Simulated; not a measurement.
# Quasiparticle gap of Sb (honeycomb monolayer)

Aim: the quasiparticle gap of Sb (honeycomb monolayer), starting from PBE.

Program: an electronic-structure code. Level of theory: PBE, then G0W0 on it, plane waves, PAW. Results are calculated unless marked as measured.

**Experimental background.**

- Gap 2.21 eV: optical gap from PL emission peak; photoluminescence, 355 nm excitation; monolayer (antimonene on antimony oxide after hydrogen reduction) (“Ultrathin high-κ antimony oxide single crystals”, 2020, pmc:7237679).

### Step 1. The structure

The cell holds 2 atoms: 2 Sb. Cell: a = 4.081 Å, b = 4.081 Å, c = 26.500 Å, α = 90.0°, β = 90.0°, γ = 120.0°. Vacuum lies along c.

The structure was relaxed with PBE-D3(BJ). The runs that relaxed it are not among those shown. Spin-orbit coupling is left out unless a step names it. The Coulomb interaction is cut off across the vacuum.

### Step 2. The PBE band structure

Levels along a band path, at the cheap level, show where the edges lie and whether the meshes to come will hold them.

This step: DFT, PBE, plane waves, PAW; PAW set soft_1.

File input.yaml:

```yaml
crystal:
  lattice:
    - [4.0806411415, 0.0, 0.0]
    - [-2.0403205707, 3.5339388922, 0.0]
    - [0.0, 0.0, 26.5]
  atoms:
    - { symbol: Sb, position: [0.3333333333, 0.6666666667, 0.5309915314] }
    - { symbol: Sb, position: [0.6666666667, 0.3333333333, 0.4690084686] }
  periodic: [true, true, false]
kpoints:
  mp_grid: { grid: [6, 6, 1] }
  band_path:
    path:
      - [0, 0, 0]
      - [0.5, 0, 0]
      - [0.3333333333333, 0.3333333333333, 0]
      - [0, 0, 0]
    npoints: 10
hamiltonian:
  xc: pbe
  pseudopotentials: { kind: paw, paw: { folder: soft_1 } }
scf:
  occupations: { method: fermi_dirac, width: 0.02 }
  n_extra_bands: 4
output:
  eigenvalues: true
  write_density: true
  write_potential: true
  elf: true
  volumetric_format: npy
```

Launch:

```bash
$ dft run input.yaml --threads 4 --pin off --max-ram 17510MiB --backend cpu --events-out ev --progress --plain --runs-dir out
```

Numbers of over 12 decimals in the logs are rounded to 6 here.

Output:

```text
scf.n_extra_bands = 4 over 15 filled bands (N_el = 30.0): the run solves 19 bands
Engine: dft, aarch64-unknown-linux-gnu
Pseudopotentials: kind: paw
Pseudopotential: Sb, paw, valence charge 15, recommended cutoff 420 eV (normal), soft_1/Sb.paw
Functional definition: PBE
  parameter kappa = 0.804
  parameter beta = 0.066725
  exchange = pbe_x(kappa = kappa, mu = beta*pi^2/3)
  correlation = pbe_c(beta = beta)
Crystal: 2 atoms, lattice volume = 382.150 Å³
Basis set: ecut = 420 eV, 7421 PW (Γ)
Bands: 19, of which v1, the nominal top of the filled ones, is band 15 counted from 1 (14 counted from 0)
Symmetry: 12 space group operations
Space group: P-3m1 (ITA 164), of the structure as read, at distance tolerance 7.3e-5 Å
k-points: 7 of 36
Non-local potential: Sb, projectors of the file, l = 0: 2, l = 1: 2, l = 2: 2, l = 3: 1
PAW form: soft (Blöchl's): semilocal exchange-correlation on the pseudo side does not see the compensation charge
PAW one-centre angular grid: Sb, 590 points (default); XC on 64 Gauss nodes
Initial density: superposition of atomic densities (neutral atoms: chi_scale 0, normalization atom)
Initial wavefunctions: pseudopotential atomic-orbital guess
Functional: x = pbe(κ = 0.804, μ = 0.219515), c = pbe(β = 0.066725)
iter 1 solved again at ethr=8.28e-4 eV; its pass at ethr=3.10e-3 eV (dr2=2.48e-1 eV) is discarded
SCF iter   1: F=—  HF=-12969.002674 eV  |F-HF|=—  |Δ(HF+E_count)|=         —  Δρ=7.84e-3  dr2=2.49e-1  ethr=8.28e-4  ⟨swp⟩=1.9  Hψ=1233  notcnv=0
preconditioner: auto → Resta (q_TF=auto, 1.785 Å⁻¹)  ε∞=1.6  [insulator: Δε(μ)=1.318 eV  Ē_g=8.036 eV  σ=0.020 eV  W_gap=1.00  n_scr=20 (ndim 8)  ℏωp=6.0 eV  f_vac=0.763  D(μ)=0.00/eV (n_scr^D=0)  ε∞_Penn≈1.6  vacuum switching on, ρ_ref=4.7e-3 e/Å³]
SCF iter   2: F=—  HF=-12968.973093 eV  |F-HF|=—  |Δ(HF+E_count)|=   2.96e-2  Δρ=4.10e-3  dr2=5.75e-2  ethr=8.28e-4  ⟨swp⟩=3.1  Hψ=204  notcnv=0
SCF iter   3: F=—  HF=-12968.969993 eV  |F-HF|=—  |Δ(HF+E_count)|=   3.10e-3  Δρ=6.09e-4  dr2=1.14e-3  ethr=1.92e-4  ⟨swp⟩=5.0  Hψ=313  notcnv=0
SCF iter   4: F=—  HF=-12968.969789 eV  |F-HF|=—  |Δ(HF+E_count)|=   2.04e-4  Δρ=1.49e-4  dr2=6.10e-5  ethr=3.80e-6  ⟨swp⟩=3.7  Hψ=331  notcnv=0
SCF iter   5: F=—  HF=-12968.969839 eV  |F-HF|=—  |Δ(HF+E_count)|=   4.93e-5  Δρ=2.36e-5  dr2=1.83e-6  ethr=2.03e-7  ⟨swp⟩=3.7  Hψ=270  notcnv=0
SCF iter   6: F=-12968.969841 eV  HF=-12968.969841 eV  |F-HF|=3.84e-8  |Δ(HF+E_count)|=   2.59e-6  Δρ=5.18e-6  dr2=9.64e-8  ethr=3.33e-10  ⟨swp⟩=10.4  Hψ=631  notcnv=0
SCF 1 converged in 6 iterations: F = -12968.969841 eV  dr2 = 9.64e-8
  greatest PAW one-centre occupation: 0.995 electrons in one spin orbital (limit 2), on the Sb atom at site 1 (counted from 0), in its partial waves of l = 2
NSCF: frozen V_eff on 31 k-points
WARN: The output density's exchange-correlation potential varies sharply where the density is thin. Do not read a vacuum level from v_tot or v_xc, or from such a field of the output density. On a cell that repeats whose density bears no net charge and no dipole along the vacuum's axis use v_es (v_loc + v_h of the components); under efield.dipole_correction with no amplitude use v_es + v_field, which holds any externa [...]
SCF converged after 6 iterations
Free energy (F): -12968.969841 eV
Harris-Foulkes:  -12968.969841 eV  (|F-HF|=3.84e-8)
Internal energy: -12968.969841 eV  (E = F + TS)
E sigma→0 (E₀):  -12968.969841 eV
Fermi energy:    -4.132638 eV
--- Per-component energies (eV) ---
  E_band       = -757.297609
  E_kinetic    = 324.328111
  E_local      = -34461.574344  (includes V_loc(G=0)·N_el)
  E_nonlocal   = 779.507853
  E_hartree    = 16747.283056
  E_xc         = -196.572183
  E_vxc        = -179.867042  (∫ρ·V_xc dr)
  E_paw        = -9087.316803  (= ΣΔE_a)
  E_vpaw       = -714.252958  (= ΣTr[D̂ρ^β])
  E_aug_tail   = 0.000275  (compensation charges beyond the density's cutoff)
  E_ewald      = 12925.374194
  E_smearing   = -0.000000  (= −TS)
  E_closure    = -0.000000  (closes the sum)
  Σ components = -12968.969841   (vs F -12968.969841, Δ=0.00e0)
--- Band table (eV; the first three rows and the last of 7) ---
  k-point 0: bands = [... 11 lower, -11.1536, -5.4732, -4.7320, -4.7320, -3.0820, -1.9376, -1.9376, -0.5346]
  k-point 1: bands = [... 11 lower, -11.1555, -6.5780, -5.3661, -5.2977, -2.9687, -1.4510 (-1.4510°), -1.4094, -0.1769]
  k-point 2: bands = [... 11 lower, -11.6841, -7.8666, -6.0448, -5.6632, -3.5113, -1.7025, -1.1745, 0.5636]
  k-point 6: bands = [... 11 lower, -13.2805, -8.3657, -6.6341, -6.6341, -3.3411, -1.1914, -1.1914, 1.8372]
  ° read free of the cell's end (the report's vacuum.weakly_bound_levels)
```

Elapsed: 2.2 s, on 4 threads of Arm Neoverse V1, shared host; peak memory 0.54 GiB; 7.8 s of CPU time.

The column dr2 measures how far the density is from self-consistency, as an energy; F and HF (Harris–Foulkes) agree once it is small.

This step gave:

```yaml
filled_bands: 15
gap: 1.207 eV
valence_top_at: Γ
conduction_bottom_at: k = (0.300, 0.000, 0.000)
least_direct_gap: 1.650 eV
cell_height: 26.50 Å
thickness_between_outer_atoms: 1.643 Å
ionisation_potential_top_face: 4.732 eV
electron_affinity_top_face: 3.525 eV
```

The gap is indirect, with the least direct gap 0.44 eV higher.

Electronic bands along the path, in eV, zero at the top of the highest nominally filled band:

```
  point  band 12  band 13  band 14  band 15  band 16  band 17  band 18  band 19
      Γ    -6.42    -0.74     0.00     0.00     1.65     2.79     2.79     4.20
halfway    -6.56    -2.72    -0.98    -0.65     1.31     3.45     3.50     4.80
      M    -7.85    -3.07    -1.60    -1.58     1.61     2.35     3.53     5.00
halfway    -7.97    -3.23    -2.19    -1.58     1.95     2.93     3.21     5.45
      K    -8.55    -3.63    -1.90    -1.90     1.39     3.54     3.54     6.57
halfway    -6.68    -2.74    -1.91    -0.63     2.14     2.71     3.78     5.13
      Γ    -6.42    -0.74     0.00     0.00     1.65     2.79     2.79     4.20
```

The electronic bands as a text plot (rows in eV, shown from -8.0 to 4.2 only):

```
    3.9 |+                                 ++++++++++++++       +
    3.4 |     +++++++++++++++++++++++++++++++            ++++
    2.9 |+++++        ++           +         ++     +++++    ++++
    2.4 |               +++++++++++            +++++     ++++
    1.9 | ++++++              ++  +++        +++++  +++++    +++
    1.4 |+      ++++++++++++++       ++++++++                   +
    0.9 |
    0.4 |
   -0.1 |*****                                             ******
   -0.6 |*************                            ***************
   -1.1 |   **    ********                   *****    ***  **
   -1.6 |     **        *****************  **            **
   -2.2 |       **              *************       *****
   -2.7 |         **                         *********
   -3.2 |           *****************        *****
   -3.7 |                            ********
   -4.2 |
   -4.7 |
   -5.2 |
   -5.7 |
   -6.2 |*********                                       ********
   -6.7 |         ****                            *******
   -7.2 |             ****                     ***
   -7.7 |                 **********         **
         Γ                   M           K                      Γ
```

ELF in the ca plane at fractional y = 0.333, with atoms of Sb within 0.2 Å of it. It is the smooth field of the valence electrons, not physical close to the nuclei.

Values, 6 rows by 16 columns, each cell a mean:
```
0.00 0.00 0.00 0.00 0.00 0.00 0.09 0.50 0.69 0.41 0.49 0.36 0.17 0.03 0.00 0.00
0.00 0.00 0.00 0.00 0.00 0.01 0.21 0.73 0.62 0.10 0.29 0.18 0.02 0.00 0.00 0.00
0.00 0.00 0.00 0.00 0.00 0.01 0.18 0.70 0.65 0.17 0.33 0.21 0.04 0.01 0.00 0.00
0.00 0.00 0.00 0.00 0.00 0.00 0.05 0.37 0.63 0.47 0.53 0.43 0.28 0.06 0.01 0.00
0.00 0.00 0.00 0.00 0.00 0.00 0.00 0.03 0.12 0.26 0.44 0.52 0.61 0.21 0.02 0.00
0.00 0.00 0.00 0.00 0.00 0.00 0.01 0.07 0.25 0.35 0.48 0.52 0.56 0.18 0.01 0.00
```
Columns run along c (16.0 Å, from fractional 0.12 to 0.72 of the cell), rows up along a (4.1 Å). Atoms in or near the plane, at fractional coordinates: Sb at (0.47, 0.67).

Valence density in the ca plane at fractional y = 0.333, with atoms of Sb within 0.2 Å of it. It is the smooth field of the valence electrons, not physical close to the nuclei.

Ten steps, logarithmic in the rise over the least value, from '0' (0 e/Å³) to '9' (14 e/Å³), each cell a mean:
```
00000000000000000000000122322211100000000000
00000000000000000000001235653211000000000000
00000000000000000000001368974210000000000000
00000000000000000000001369985210000000000000
00000000000000000000001358874210000000000000
00000000000000000000001235543211000000000000
00000000000000000000000112222211100000000000
00000000000000000000000011111221110000000000
00000000000000000000000000111222110000000000
00000000000000000000000000111222110000000000
00000000000000000000000011111221100000000000
```
Columns run along c (16.0 Å, from fractional 0.12 to 0.72 of the cell), rows up along a (4.1 Å). Atoms in or near the plane, at fractional coordinates: Sb at (0.47, 0.67).

### Step 3. G0W0 on the 3×3×1 mesh

Now the one-shot GW correction: screening in the RPA, then the self-energy of the levels asked for. This step takes PAW set soft_1 files.

This step: G0W0 on PBE, plane waves, PAW; PAW set soft_1.

input.yaml, the sections that differ from step 2:

```yaml
kpoints:
  mp_grid: { grid: [3, 3, 1] }
scf:
  occupations: { method: fixed }
  convergence: { dr2_threshold: 1.0e-10 }
gw:
  n_empty_bands: 454
  ecut_chi: 65.0
  qp_bands: [v2, c2]
  qp_kpoints: band_edges
  screening: { model: contour_deformation }
# crystal, hamiltonian: as in step 2
# output: removed
```

Output:

```text
[...]
Crystal: 2 atoms, lattice volume = 382.150 Å³
Basis set: ecut = 420 eV, 7421 PW (Γ)
Bands: 19, of which v1, the nominal top of the filled ones, is band 15 counted from 1 (14 counted from 0)
Symmetry: 12 space group operations
[...]
k-points: 3 of 9
[...]
SCF iter   9: F=-12968.582429 eV  HF=-12968.582429 eV  |F-HF|=3.64e-12  |Δ(HF+E_count)|=  2.02e-10  Δρ=5.12e-8  dr2=8.31e-12  ethr=1.00e-12  ⟨swp⟩=15.7  Hψ=377  notcnv=0
SCF 1 converged in 9 iterations: F = -12968.582429 eV  dr2 = 8.31e-12
[...]
NSCF: frozen V_eff on 3 k-points
G₀W₀ screening: q 1/3
[... further progress lines ...]
[...]
SCF converged after 9 iterations
Free energy (F): -12968.582429 eV
[...]
Internal energy: -12968.582429 eV  (E = F + TS)
E sigma→0 (E₀):  -12968.582429 eV
Fermi energy:    -4.529139 eV
[...]
--- Band table (eV) ---
  k-point 0: bands = [... 11 lower, -10.9629, -5.3222, -4.5291, -4.5291, -2.9086, -1.7441, -1.7441, -0.4862]
  k-point 1: bands = [... 11 lower, -11.4822, -7.6829, -5.8453, -5.4911, -3.3357, -1.5353, -0.9884, 0.6248]
  k-point 2: bands = [... 11 lower, -13.0762, -8.1667, -6.4575, -6.4575, -3.1580, -1.0369, -1.0369, 1.9529]
--- G₀W₀: contour deformation, 7 samples at zero and on the imaginary axis and 1 off it, 9 q-points, 454 empty bands' worth ---
  eigenvalues of the whole cell's RPA ε∞ on this k-mesh (on a slab, of 1 + 4πα/V) = 1.1603, 7.7864, 7.7864; static W/v taken at q = 0 is 0.366768
  gw.qp_kpoints: band_edges: 3 of 3 stored k-points solved, in 1 pass; an edge of the gap read off the rows below is read off those points alone
  `?` marks the rows in doubt; gw_qp.tsv's column doubts and the gw_qp event give each row's grounds
    ik  band        ε_KS         Σx   Σc(E_QP)       V_xc       Z   E_QP_lin       E_QP  E_QP is
     0    14     -4.5291   -15.3597     1.2736   -13.8097  0.7058    -4.8084    -4.8056  root
     0    15     -4.5291   -15.3597     1.2736   -13.8097  0.7058    -4.8084    -4.8056  root
     0    16     -2.9086    -8.2682    -3.8839   -12.4738  0.7182    -2.5825    -2.5870  root
     0    17     -1.7441    -8.9519    -3.7592   -12.9969  0.6843    -1.4536    -1.4583  root
     1    14     -5.8453   -14.9905     1.6742   -12.9895  0.6839    -6.1775    -6.1720  root
     1    15     -5.4911   -13.8312     1.3202   -12.1864  0.6932    -5.8187    -5.8156  root
     1    16     -3.3357    -7.1353    -3.3483   -10.5995  0.7172    -3.2193    -3.2198  root
     1    17     -1.5353    -6.6288    -3.8549   -10.5887  0.6725    -1.4299    -1.4303  root
     2    14     -6.4575   -14.2175     1.7822   -12.0977  0.6715    -6.8036    -6.7951  root
     2    15     -6.4575   -14.2175     1.7822   -12.0977  0.6715    -6.8036    -6.7951  root
     2    16     -3.1580    -6.7603    -3.2835   -10.1250  0.7124    -3.0765    -3.0768  root
     2    17     -1.0369    -7.0494    -3.7343   -11.0136  0.9985    -0.7679    -0.8070  root ?
```

Wall time 29 s (4 threads); peak memory 2.1 GiB; 1.8 min of CPU time.

Numbers from this step:

* bands summed: 469
* plane waves in the screening matrix: 461
* q-points in the mesh: 9
* G0W0 gap on the mesh: 1.586 eV
* k of the valence top: 0, 0, 0
* k of the conduction bottom: 0, 0.3333, 0
* starting gap on the mesh: 1.193 eV
* Z at the valence top: 0.7058
* Z at the conduction bottom: 0.7172
* least direct G0W0 gap on the computed points: 2.219 eV

The gap on the mesh goes from 1.19 eV to 1.59 eV, a correction of +0.39 eV. Between the two edge states, bare exchange in place of the xc potential would open the gap by 5.01 eV, and correlation takes back 4.62 eV.

Limits: finite bands, cutoff and mesh; coarse mesh for a sheet; no spin-orbit coupling. v1 is the top filled band, c1 the lowest empty one. Levels before and after the correction, in eV, zero at the valence-band top of each column:

```csv
,conduction bottom,valence top
Kohn-Sham,1.19,0.00
G0W0,1.59,0.00
```

```
                    level  occupation  energy (eV)
Kohn-Sham         Γ v2-v1           2        0.000
Kohn-Sham            Γ c1           0        1.621
Kohn-Sham            Γ c2           0        2.785
Kohn-Sham  (0 0.333 0) v2           2       -1.316
Kohn-Sham  (0 0.333 0) v1           2       -0.962
Kohn-Sham  (0 0.333 0) c1           0        1.193
Kohn-Sham  (0 0.333 0) c2           0        2.994
     G0W0         Γ v2-v1           2        0.000
     G0W0            Γ c1           0        2.219
     G0W0            Γ c2           0        3.347
     G0W0  (0 0.333 0) v2           2       -1.366
     G0W0  (0 0.333 0) v1           2       -1.010
     G0W0  (0 0.333 0) c1           0        1.586
     G0W0  (0 0.333 0) c2           0        3.375
```

[end of part 1 of 2]

[Paths, hosts, dates, memory and timing lines, banners, echoed tables and standing remarks are left out of the program output.]

[Logs are printed without paths, hosts, clocks, repeated set-up lines and the standing remarks that a program may print on its own settings, such as how far it seeks lower states.]

[Runs of the session that timed out or met a known fault of the program may be left out.]

[Cells called generated may have been cut or substituted from an entry of the Crystallography Open Database or the Materials Project.]

[Hosts, paths, dates, database ids (printed as entryN), source tags and the programs' standing remarks are cut or masked in the printed files.]
